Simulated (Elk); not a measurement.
# SrFeO3: moments or none, part 2 of 2

Wanted: the moments of SrFeO3 and the energy gained by spin polarisation.

Elk 11.2.3 (patched build); PBE; all-electron APW+lo, Dirac cores, scalar-relativistic bands.

So far. Step 2 (Order 1, typed as ferro +): After 21 cycles the largest moment stands at 2.77 μB.

## 3. Start 2: no spin polarisation

This run holds no moments, which gives a state to set the others against.

elk.in reads:

```
tasks
  0

xctype
  20

epsengy
  1e-05

maxscl
  100

rgkmax
  7.0

nempty
  12

swidth
  0.003

lmaxi
  3

sppath
  './'

avec
  7.23540945153 0.00000000000 0.00000000000
  0.00000000000 7.23540945153 0.00000000000
  0.00000000000 0.00000000000 7.23540945153

atoms
  3
  'Sr.in'
  1
  0.0000000000 0.0000000000 0.0000000000   0.000000 0.000000 0.000000
  'Fe.in'
  1
  0.5000000000 0.5000000000 0.5000000000   0.000000 0.000000 0.000000
  'O.in'
  3
  0.0000000000 0.5000000000 0.5000000000   0.000000 0.000000 0.000000
  0.5000000000 0.0000000000 0.5000000000   0.000000 0.000000 0.000000
  0.5000000000 0.5000000000 0.0000000000   0.000000 0.000000 0.000000

ngridk
  6 6 6
```

The run is started by

```bash
$ OMP_NUM_THREADS=2 elk
```

Numbers of over 12 decimals in the logs are rounded to 6 here.

What it wrote:

```text
┌─────────────────────────┐
│ Elk code version 11.2.3 │
└─────────────────────────┘

All units are atomic (Hartree, Bohr, etc.)

┌─────────────────────────────────────────────────┐
│ Ground-state run starting from atomic densities │
└─────────────────────────────────────────────────┘

Lattice vectors :
   7.235409452       0.000000000       0.000000000
   0.000000000       7.235409452       0.000000000
   0.000000000       0.000000000       7.235409452

Species : 1 (Sr)
 parameters loaded from : Sr.in
 name : strontium
 nuclear charge    :   -38.00000000
 electronic charge :    38.00000000
 atomic mass :    159721.4892
 muffin-tin radius :    2.600000000
 number of radial points in muffin-tin :   1193
 inner part over the whole radius :   0.9909106339E-02
 number on inner part of muffin-tin    :    847
 approximate nuclear radius :   0.8067967193E-04
 number of mesh points to nuclear radius :    415
 atomic positions (lattice), magnetic fields (Cartesian) :
  1 :   0.00000000  0.00000000  0.00000000    0.00000000  0.00000000  0.00000000

Species : 2 (Fe)
 parameters loaded from : Fe.in
 name : iron
 nuclear charge    :   -26.00000000
 electronic charge :    26.00000000
 atomic mass :    101799.2075
 muffin-tin radius :    2.038688415
 number of radial points in muffin-tin :    993
 inner part over the whole radius :   0.9910363824E-02
 number on inner part of muffin-tin    :    697
 approximate nuclear radius :   0.7160107270E-04
 number of mesh points to nuclear radius :    335
 atomic positions (lattice), magnetic fields (Cartesian) :
  1 :   0.50000000  0.50000000  0.50000000    0.00000000  0.00000000  0.00000000

Species : 3 (O)
 parameters loaded from : O.in
 name : oxygen
 nuclear charge    :   -8.000000000
 electronic charge :    8.000000000
 atomic mass :    29165.12205
 muffin-tin radius :    1.529016311
 number of radial points in muffin-tin :    593
 inner part over the whole radius :   0.9975473927E-02
 number on inner part of muffin-tin    :    406
 approximate nuclear radius :   0.5115538663E-04
 number of mesh points to nuclear radius :    175
 atomic positions (lattice), magnetic fields (Cartesian) :
  1 :   0.00000000  0.50000000  0.50000000    0.00000000  0.00000000  0.00000000
  2 :   0.50000000  0.00000000  0.50000000    0.00000000  0.00000000  0.00000000
  3 :   0.50000000  0.50000000  0.00000000    0.00000000  0.00000000  0.00000000

Total number of atoms per unit cell :    5
Total muffin-tin volume :    154.0357206
 ratio of muffin-tin to unit cell volume :   0.4066606083

Spin treatment :
 spin-unpolarised

Number of Bravais lattice symmetries :   48
Number of crystal symmetries         :   48
Crystal has inversion symmetry
Real symmetric eigensolver will be used

k-point grid :      6     6     6
k-point offset :    0.000000000       0.000000000       0.000000000
k-point set is reduced with full crystal symmetry group
Total number of k-points :       20

Muffin-tin radius times maximum |G+k| :    7.000000000
 using average radius
Maximum |G+k| for APW functions       :    3.793734710
Maximum (1/2)|G+k|²                   :    7.196211524
Maximum |G| for potential and density :    12.00000000
Constant for pseudocharge density :    8
 order of it for each species :   15  15  15
 order of it for pair densities of each species (exact exchange by exxq0 0: 15) :   15  12   5
Radial integration step length :    1

G-vector grid sizes :     28    28    28
Number of G-vectors :    11067

Maximum angular momentum used for
 APW functions            :    8
 outer part of muffin-tin :    6
 inner part of muffin-tin :    3

Number of empty states         :     60
Total number of valence states :     83
Total number of core states    :     44

Third-order local-orbitals added for an l without core states : T
Total number of local-orbitals :     55

Exchange-correlation functional :     20     0     0
 Perdew-Burke-Ernzerhof, Phys. Rev. Lett. 77, 3865 (1996)
 gradient requirement :    1
 generalised gradient approximation (GGA)

Smearing type :    3
 Fermi-Dirac
Smearing width :   0.3000000000E-02
Effective electronic temperature (K) :    947.3250744

Mixing type :    3
 Broyden mixing, J. Phys. A: Math. Gen. 17, L317 (1984)

Kohn-Sham potential initialised from atomic data

┌──────────────────────────────┐
│ Self-consistent loop started │
└──────────────────────────────┘

┌─────────────────┐
│ Loop number : 1 │
└─────────────────┘

Energies :
 Fermi                       :     0.164710
 sum of occupied eigenvalues :     -2727.7330669417
 electron kinetic            :      4784.7399598566
 core electron kinetic       :      4553.7211196298
 Coulomb                     :     -9277.2057310830
 Coulomb potential           :     -7275.2499836090
 nuclear-nuclear             :     -659.97597515106
 electron-nuclear            :     -9974.8755998708
 Hartree                     :      1357.6458439389
 Madelung                    :     -5639.5807392785
 xc potential                :     -237.22304318923
 exchange                    :     -182.65513505053
 correlation                 :     -3.917988
 electron entropic           :    -0.50940044185474E-02
 total energy                :     -4679.0439880857

Density of states at Fermi energy :    175.6255673
 (states/Hartree/unit cell)

Estimated indirect band gap :   0.2156418787E-02
 from k-point 10 to k-point 7
Estimated direct band gap   :   0.2262930888E-02
 at k-point 7

Charges :
 core                        :    44.00000000
 valence                     :    44.00000000
 interstitial                :    6.989434043
 muffin-tins (core leakage)
  species : 1 (Sr)
   atom 1                    :    35.92322009     (  0.2927481793E-04)
  species : 2 (Fe)
   atom 1                    :    22.91991261     ( -0.2164178845E-06)
  species : 3 (O)
   atom 1                    :    7.389144419     ( -0.9383394506E-08)
   atom 2                    :    7.389144419     ( -0.9383394506E-08)
   atom 3                    :    7.389144419     ( -0.9383394506E-08)
 total in muffin-tins        :    81.01056596
 total calculated charge     :    87.99948996
 total charge                :    88.00000000
 error                       :   0.5100400568E-03

[... earlier loops left out ...]

┌──────────────────┐
│ Loop number : 19 │
└──────────────────┘

Energies :
 Fermi                       :     0.259437
 sum of occupied eigenvalues :     -2717.2611060031
 electron kinetic            :      4790.5723418761
 core electron kinetic       :      4553.0150025673
 Coulomb                     :     -9282.3156293291
 Coulomb potential           :     -7265.1974759898
 nuclear-nuclear             :     -659.97597515106
 electron-nuclear            :     -9994.9960686494
 Hartree                     :      1372.6564144713
 Madelung                    :     -5649.7168913343
 xc potential                :     -242.63597188936
 exchange                    :     -182.82410887424
 correlation                 :     -3.942629
 electron entropic           :    -0.65748794446289E-02
 total energy                :     -4678.5165999708

Density of states at Fermi energy :    229.4685597
 (states/Hartree/unit cell)

Estimated indirect band gap :   0.2645600610E-02
 from k-point 17 to k-point 9
Estimated direct band gap   :   0.3861728992E-02
 at k-point 17

Charges :
 core                        :    44.00000000
 valence                     :    44.00000000
 interstitial                :    7.141320182
 muffin-tins (core leakage)
  species : 1 (Sr)
   atom 1                    :    36.02266450     (  0.2835306063E-04)
  species : 2 (Fe)
   atom 1                    :    24.12255414     ( -0.2164210962E-06)
  species : 3 (O)
   atom 1                    :    6.904487060     ( -0.3438933582E-08)
   atom 2                    :    6.904487060     ( -0.3438933582E-08)
   atom 3                    :    6.904487060     ( -0.3438933582E-08)
 total in muffin-tins        :    80.85867982
 total calculated charge     :    87.99969442
 total charge                :    88.00000000
 error                       :   0.3055759998E-03

┌──────────────────────────────┐
│ Self-consistent loop stopped │
└──────────────────────────────┘

Wrote STATE.OUT
```

The job ended after 26 s (2 threads of Arm Neoverse V1, shared host; peak memory 0.11 GiB; 49 s of CPU time).

Read from the output:

| Property | Result |
| --- | --- |
| density of states at the Fermi level | 8.433 states/eV/cell |
| final state | non-magnetic (no spin polarisation) |

It lies 904 meV a seeded atom over the first start.

## 4. Ranking

These are free energies at a smearing of 0.0816 eV, so its entropy term is in the differences. They are divided by the number of seeded atoms, so that cells of unlike size compare.

Orders:

```
               start    final state  typed order kept  energy over the lowest (meV a seeded atom)  largest sphere moment (μB)  net moment (μB a primitive cell)  DOS at the Fermi level (states/eV a primitive cell)  mesh matched  CPU time (s)
             ferro +  ferromagnetic               yes                                           0                       2.768                             3.366                                                2.156           yes         398.9
no spin polarisation   non-magnetic                 -                                       904.3                           0                                 0                                                8.433           yes          48.9
```

## 5. Spin–orbit coupling

Orbital moments arise only with spin–orbit coupling, and measured moments hold them.

The run goes on from the saved lowest state, with the moments along the z axis of the cell.

Changes to elk.in since step 3:

```diff
@@ -1,3 +1,4 @@
 tasks
-  0
+  1
+  15
 
@@ -5,2 +6,5 @@
   20
+
+reducebf
+  0.6
 
@@ -24,2 +28,11 @@
 
+spinpol
+  .true.
+
+spinorb
+  .true.
+
+cmagz
+  .true.
+
 sppath
@@ -39,3 +52,3 @@
   1
-  0.5000000000 0.5000000000 0.5000000000   0.000000 0.000000 0.000000
+  0.5000000000 0.5000000000 0.5000000000   0.000000 0.000000 -0.000600
   'O.in'
```

The run is started by

```bash
$ OMP_NUM_THREADS=2 elk
```

What it wrote:

```text
Warning(chksvso): spin-orbit splittings by the second variation are low [figures from our tests cut]: local-orbitals by j (lorbdm 7 and 8, zora) mend levels alone

--- INFO.OUT ---
┌─────────────────────────┐
│ Elk code version 11.2.3 │
└─────────────────────────┘

All units are atomic (Hartree, Bohr, etc.)

┌──────────────────────────────────────────┐
│ Ground-state run resuming from STATE.OUT │
└──────────────────────────────────────────┘

Lattice vectors :
   7.235409452       0.000000000       0.000000000
   0.000000000       7.235409452       0.000000000
   0.000000000       0.000000000       7.235409452

Species : 1 (Sr)
 parameters loaded from : Sr.in
 name : strontium
 nuclear charge    :   -38.00000000
 electronic charge :    38.00000000
 atomic mass :    159721.4892
 muffin-tin radius :    2.600000000
 number of radial points in muffin-tin :   1193
 inner part over the whole radius :   0.9909106339E-02
 number on inner part of muffin-tin    :    847
 approximate nuclear radius :   0.8067967193E-04
 number of mesh points to nuclear radius :    415
 atomic positions (lattice), magnetic fields (Cartesian) :
  1 :   0.00000000  0.00000000  0.00000000    0.00000000  0.00000000  0.00000000

Species : 2 (Fe)
 parameters loaded from : Fe.in
 name : iron
 nuclear charge    :   -26.00000000
 electronic charge :    26.00000000
 atomic mass :    101799.2075
 muffin-tin radius :    2.038688415
 number of radial points in muffin-tin :    993
 inner part over the whole radius :   0.9910363824E-02
 number on inner part of muffin-tin    :    697
 approximate nuclear radius :   0.7160107270E-04
 number of mesh points to nuclear radius :    335
 atomic positions (lattice), magnetic fields (Cartesian) :
  1 :   0.50000000  0.50000000  0.50000000    0.00000000  0.00000000  0.00000000

Species : 3 (O)
 parameters loaded from : O.in
 name : oxygen
 nuclear charge    :   -8.000000000
 electronic charge :    8.000000000
 atomic mass :    29165.12205
 muffin-tin radius :    1.529016311
 number of radial points in muffin-tin :    593
 inner part over the whole radius :   0.9975473927E-02
 number on inner part of muffin-tin    :    406
 approximate nuclear radius :   0.5115538663E-04
 number of mesh points to nuclear radius :    175
 atomic positions (lattice), magnetic fields (Cartesian) :
  1 :   0.00000000  0.50000000  0.50000000    0.00000000  0.00000000  0.00000000
  2 :   0.50000000  0.00000000  0.50000000    0.00000000  0.00000000  0.00000000
  3 :   0.50000000  0.50000000  0.00000000    0.00000000  0.00000000  0.00000000

Total number of atoms per unit cell :    5
Total muffin-tin volume :    154.0357206
 ratio of muffin-tin to unit cell volume :   0.4066606083

Spin treatment :
 spin-polarised
 spin-orbit coupling
 global magnetic field (Cartesian) :    0.000000000       0.000000000       0.000000000
 collinear magnetisation in z-direction

Number of Bravais lattice symmetries :   48
Number of crystal symmetries         :    8
Crystal has inversion symmetry
Real symmetric eigensolver will be used

k-point grid :      6     6     6
k-point offset :    0.000000000       0.000000000       0.000000000
k-point set is reduced with full crystal symmetry group
Total number of k-points :       44

Muffin-tin radius times maximum |G+k| :    7.000000000
 using average radius
Maximum |G+k| for APW functions       :    3.793734710
Maximum (1/2)|G+k|²                   :    7.196211524
Maximum |G| for potential and density :    12.00000000
Constant for pseudocharge density :    8
 order of it for each species :   15  15  15
 order of it for pair densities of each species (exact exchange by exxq0 0: 15) :   15  12   5
Radial integration step length :    1

G-vector grid sizes :     28    28    28
Number of G-vectors :    11067

Maximum angular momentum used for
 APW functions            :    8
 outer part of muffin-tin :    6
 inner part of muffin-tin :    3

Number of empty states         :     60
Total number of valence states :    166
Total number of core states    :     44

Third-order local-orbitals added for an l without core states : T
Total number of local-orbitals :     55

Exchange-correlation functional :     20     0     0
 Perdew-Burke-Ernzerhof, Phys. Rev. Lett. 77, 3865 (1996)
 gradient requirement :    1
 generalised gradient approximation (GGA)

Smearing type :    3
 Fermi-Dirac
Smearing width :   0.3000000000E-02
Effective electronic temperature (K) :    947.3250744

Mixing type :    3
 Broyden mixing, J. Phys. A: Math. Gen. 17, L317 (1984)

Potential read in from STATE.OUT

┌──────────────────────────────┐
│ Self-consistent loop started │
└──────────────────────────────┘

[... earlier loops left out ...]

┌──────────────────┐
│ Loop number : 14 │
└──────────────────┘

Energies :
 Fermi                       :     0.265266
 sum of occupied eigenvalues :     -2717.4186796361
 electron kinetic            :      4790.8052001224
 core electron kinetic       :      4552.9951809334
 Coulomb                     :     -9282.4965023624
 Coulomb potential           :     -7265.4639591376
 nuclear-nuclear             :     -659.97597515106
 electron-nuclear            :     -9995.0731701509
 Hartree                     :      1372.5526429396
 Madelung                    :     -5649.7645227936
 xc potential                :     -242.58817387653
 xc effective B-field        :    -0.171747
 external B-field            :      0.000000
 exchange                    :     -182.92395996104
 correlation                 :     -3.934687
 electron entropic           :    -0.16159171836163E-02
 total energy                :     -4678.5515648823
 (external B-field energy excluded from total)

Density of states at Fermi energy :    57.98100727
 (states/Hartree/unit cell)

Estimated indirect band gap :   0.5462844785E-03
 from k-point 2 to k-point 13
Estimated direct band gap   :   0.1482150854E-02
 at k-point 13

Charges :
 core                        :    44.00000000
 valence                     :    44.00000000
 interstitial                :    7.159643357
 muffin-tins (core leakage)
  species : 1 (Sr)
   atom 1                    :    36.02639502     (  0.2838630636E-04)
  species : 2 (Fe)
   atom 1                    :    24.06128427     ( -0.2164207302E-06)
  species : 3 (O)
   atom 1                    :    6.917592660     ( -0.3050317776E-08)
   atom 2                    :    6.917592660     ( -0.3050317776E-08)
   atom 3                    :    6.917492033     ( -0.3049710706E-08)
 total in muffin-tins        :    80.84035664
 total calculated charge     :    87.99959052
 total charge                :    88.00000000
 error                       :   0.4094777310E-03

Moments :
 interstitial                :   0.1623795190
 muffin-tins
  species : 1 (Sr)
   atom 1                    :   0.1274927856E-01
  species : 2 (Fe)
   atom 1                    :    2.762313559
  species : 3 (O)
   atom 1                    :   0.1403761087
   atom 2                    :   0.1403761087
   atom 3                    :   0.1400344477
 total in muffin-tins        :    3.195849502
 total moment                :    3.358229021

┌──────────────────────────────┐
│ Self-consistent loop stopped │
└──────────────────────────────┘

Wrote STATE.OUT
```

The job ended after 7 min (2 threads; peak memory 0.27 GiB).

Spin moment in the muffin-tin sphere by atom:

```
atom  spin moment in the muffin-tin sphere (μB)
 Sr1                                       0.01
 Fe2                                       2.76
  O3                                       0.14
  O4                                       0.14
  O5                                       0.14
```

Numbers from this step:

* density of states at the Fermi level: 2.131 states/eV/cell
* moment between the spheres: 0.1624 μB
* magnetization: 3.358 μB
* final state: ferromagnetic

Orbital moment <L> in the sphere by atom:

```
atom  x (μB)  y (μB)  z (μB)    size
 Sr1  0.0000  0.0000  0.0002  0.0002
 Fe2  0.0000  0.0000  0.0260  0.0260
  O3  0.0000  0.0000  0.0035  0.0035
  O4  0.0000  0.0000  0.0035  0.0035
  O5  0.0000  0.0000  0.0005  0.0005
```

## 6. Summary of results

| Property | Result |
| --- | --- |
| lower run | with moments |
| largest site moment | 2.77 μB |
| energy gained by spin polarisation | 904 meV a seeded atom |
| with spin–orbit coupling: largest spin moment and its orbital moment | 2.76 and 0.0260 μB |

The crystal holds moments, up to 2.77 μB, and gains 904 meV a seeded atom by them. The orbital moment is almost quenched. No antiferromagnetic order was tried, so the session says nothing on how the moments order. Computed site moments are spin alone, inside the muffin-tin sphere; measured ones also hold the orbital part and what lies outside the sphere, and fluctuations can lower them. With a GGA and lmaxo under 10 this build's totals carry angular errors that reach some ten meV an atom in oxides, so smaller differences are in doubt.

Comparison with the measured values:

```
        quantity  measured            PBE
moment (Fe) (μB)      2.96  2.77 (-6.5 %)
```

Measured values from arxiv:1207.0921 (2012).

**Verdict.** The moment is off by -6.5 %. No cell relaxation is part of this session.

[Logs and program files are shortened in this print: banners, set-up blocks, solver, clock and traceback lines can be left out without a mark of their own.]

[Logs are printed without paths, hosts, clocks, repeated set-up lines and the standing remarks that a program may print on its own settings, such as how far it seeks lower states.]

[Hosts, paths, dates, database ids (printed as entryN), source tags and the programs' standing remarks are cut or masked in the printed files.]

[Where a cell is said to come from a database of computed structures, the database is the Materials Project.]
